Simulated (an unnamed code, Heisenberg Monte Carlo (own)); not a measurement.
# GaFe3: checking a spin model with pencil and paper

Task: from a short table of exchange couplings for GaFe3, derive the molecular field and what follows from it.

Method: PBEsol; plane-wave spin-polarised DFT, collinear, PAW, exchange couplings from one run's states; PAW set soft_1, in the unnamed code.

In doubt: couplings from runs with rigid moments are approximate, which bears on exchange couplings and what follows from them.

**1. Set-up**

The structure is cubic, space group Pm-3m (No. 221). Conventional cell: a = 3.701 Å, b = 3.701 Å, c = 3.701 Å, α = 90.00°, β = 90.00°, γ = 90.00°. Nearest to Ga lie 12 Fe at 2.62 Å. Fe has 4 Ga at 2.62 Å and 8 Fe at 2.62 Å nearest. Farther neighbours are not listed.

**2. The couplings**

input.yaml reads:

```yaml
crystal:
  lattice:
    - [3.701, 0.0, 0.0]
    - [0.0, 3.701, 0.0]
    - [0.0, 0.0, 3.701]
  atoms:
    - { symbol: Ga, position: [0.0, 0.0, 0.0] }
    - { symbol: Fe, position: [0.0, 0.5, 0.5], spin: 2.4 }
    - { symbol: Fe, position: [0.5, 0.0, 0.5], spin: 2.4 }
    - { symbol: Fe, position: [0.5, 0.5, 0.0], spin: 2.4 }
magnetization:
  spin_polarized: true
kpoints:
  mp_grid: { grid: [10, 10, 10] }
  band_path:
    path:
      - [0.0, 0.0, 0.0]
      - [0.0, 0.5, 0.0]
      - [0.5, 0.5, 0.0]
      - [0.0, 0.0, 0.0]
      - [0.5, 0.5, 0.5]
      - [0.0, 0.5, 0.0]
      - [0.5, 0.5, 0.5]
    npoints: 11
hamiltonian:
  xc: pbesol
  pseudopotentials: { kind: paw, paw: { folder: soft_1 }, xc_functional: pbe }
scf:
  occupations: { method: fermi_dirac, width: 0.1 }
  lower_state_search: "off"
output:
  write_bands: true
  eigenstates:
    nscf_kmesh: { grid: [10, 10, 10] }
    top_band: c62
    exchange_couplings: { magnetic: [{ species: Fe }] }
checkpoint:
  read: ground.run
```

Started as:

```bash
$ dft run input.yaml --threads 4 --pin off --max-ram 8192MiB --backend cpu --events-out ev --progress --plain --runs-dir out
```

Numbers of over 12 decimals in the logs are rounded to 6 here.

The program printed:

```text
[...]
k-point 0 ↑: bands = [... 27 lower, 14.7727, 14.7727, 15.3554, 15.7965, 15.7965, 15.7965, 16.3244, 16.3244, ... 6 higher]
  k-point 1 ↑: bands = [... 27 lower, 14.7047, 14.7714, 15.3080, 15.4734, 15.4734, 15.7966, 15.8204, 16.8273, ... 6 higher]
  k-point 2 ↑: bands = [... 27 lower, 14.4733, 14.7625, 14.9774, 15.0940, 15.0940, 15.1730, 15.7969, 17.6873, ... 6 higher]
  k-point 55 ↓: bands = [... 27 lower, 15.8803, 16.8311, 16.8311, 16.8311, 17.0532, 17.0532, 17.8503, 17.8503, ... 6 higher]
[key lines of the parts left out:]
SCF converged after 2 iterations
Magnetization: 7.0351 μB (34.0175 up, 26.9825 down)
Free energy (F): -17090.153463 eV
Fermi energy:    16.008739 eV
```

The job ended after 2.8 min (4 threads of Intel Xeon 6975P-C (Granite Rapids), shared host; peak memory 1.8 GiB; 11 min of CPU time).

This run about the ferromagnetic state, at constrained moments, gave the couplings below. The convention is E = −Σ J_ij e_i·e_j over ordered pairs of unit vectors, so every pair counts twice and J > 0 favours parallel moments. The Fe atoms that carry the moments see the same couplings, so one of them stands for all; s is +1 for neighbours whose moment is parallel in this state and −1 for opposed ones.

```csv
distance (Å),neighbours z,s,J (meV)
2.62,8,+1,21.2
3.70,2,+1,11.5
3.70,4,+1,4.7
4.53,16,+1,-1.74
5.23,8,+1,-1.11
5.23,4,+1,2.15
5.85,16,+1,0.328
6.41,8,+1,-1.52
6.92,32,+1,0.182
7.40,2,+1,0.846
7.40,4,+1,0.112
```

Shells beyond 7.40 Å are left out: from this cut on the running sum stays, over the next shells, within 2.5 % of the sum out to 7.9 Å, so closeness to the program's value is partly built in; the exercise shows the formula.

**3. Mean-field temperature**

Replace the neighbours of one spin by their thermal mean, ⟨e_j⟩ = s_j m ẑ. Since each pair enters the energy twice, the spin feels E = −h e_z with h = 2 J₀ m and J₀ = Σ z s J. A classical unit vector in this field has m = L(h/k_BT), and the Langevin function starts as L(x) ≈ x/3. A solution with m ≠ 0 first appears where 2 J₀/(3 k_BT) = 1.

| distance (Å) | z × s × J | term (meV) | running J₀ (meV) | 2 J₀/3k_B (K) |
| --- | --- | --- | --- | --- |
| 2.62 | 8 × (+1) × (21.2) | 170 | 170 | 1312 |
| 3.70 | 2 × (+1) × (11.5) | 23 | 193 | 1490 |
| 3.70 | 4 × (+1) × (4.7) | 18.8 | 211 | 1636 |
| 4.53 | 16 × (+1) × (-1.74) | -27.8 | 184 | 1420 |
| 5.23 | 8 × (+1) × (-1.11) | -8.88 | 175 | 1351 |
| 5.23 | 4 × (+1) × (2.15) | 8.6 | 183 | 1418 |
| 5.85 | 16 × (+1) × (0.328) | 5.25 | 189 | 1459 |
| 6.41 | 8 × (+1) × (-1.52) | -12.2 | 176 | 1364 |
| 6.92 | 32 × (+1) × (0.182) | 5.82 | 182 | 1410 |
| 7.40 | 2 × (+1) × (0.846) | 1.69 | 184 | 1423 |
| 7.40 | 4 × (+1) × (0.112) | 0.448 | 184 | 1426 |

With k_B = 0.08617 meV/K: T = 2 × 184.3 / (3 × 0.08617) = 1426 K. The program, summing all shells, gives 1489 K.

**4. Energies of other orders**

The energy of a collinear order is −Σ z s J a spin, with the signs s of that order. Summed by program over every pair out to 7.9 Å, against the free energies of self-consistent runs at a smearing of 0.1 eV (meV a magnetic atom, above «ferro +++»; q in fractions of the reciprocal vectors of the smallest cell):

| typed order | from the couplings | self-consistent | largest moment (μB) |
| --- | --- | --- | --- |
| antiferro q=(0,1/2,1/2) +−+−+− | 212 | 185 | 2.24 |
| antiferro q=(1/2,1/2,1/2) +−+−+− | 216 | 217 | 2.06 |
| antiferro q=(0,0,1/2) +−−++− | 226 | 227 | 2.20 |
| ferri ++− | 209 | 239 | 2.15 |

**5. Outcome**

```
J₀ from the table                     : 184 meV
mean-field temperature by hand        : 1426 K
mean-field temperature of the program : 1489 K
```

What this shows: The table gives J₀ = 184 meV and a mean-field temperature of 1426 K, 4.2 % from the program's value. Summed by distance, the neighbours at 2.62 Å support the order most, with 170 meV. The negative terms, 3 of 11, work against the order and lower J₀ by 48.9 meV together. The couplings miss the energies of the other orders by up to 15 %; leaving out the last 1 Å of pairs moves the sums by up to 12.2 meV. Fluctuations lower the estimate: 1062 K by Tyablikov, 962 K by Monte Carlo (own code), smoothed heat-capacity peak and 1059 K by its susceptibility peak, against 1489 K in mean field.

Caveats: In sibling runs with other settings (the kind of rotation and strain; 1 of 7 at rigid moments) the mean-field temperature, where this order stays the lowest by its couplings, runs from 1196 to 1506 K. This exercise is set only for crystals whose listed pairs give the program's mean-field value within 4 %, so that agreement is no test of the method. Temperatures are for classical spins of fixed length. The cell is a database entry; whether it is the phase that this substance takes at low temperature was not checked, so the results belong to this structure alone. The program's own search for lower states was off in the run that this rests on.

[Logs and program files are shortened in this print: banners, set-up blocks, solver, clock and traceback lines can be left out without a mark of their own.]

[Logs are printed without paths, hosts, clocks, repeated set-up lines and the standing remarks that a program may print on its own settings, such as how far it seeks lower states.]

[Hosts, paths, dates, database ids (printed as entryN), source tags and the programs' standing remarks are cut or masked in the printed files.]

[Where a cell is said to come from a database of computed structures, the database is the Materials Project.]
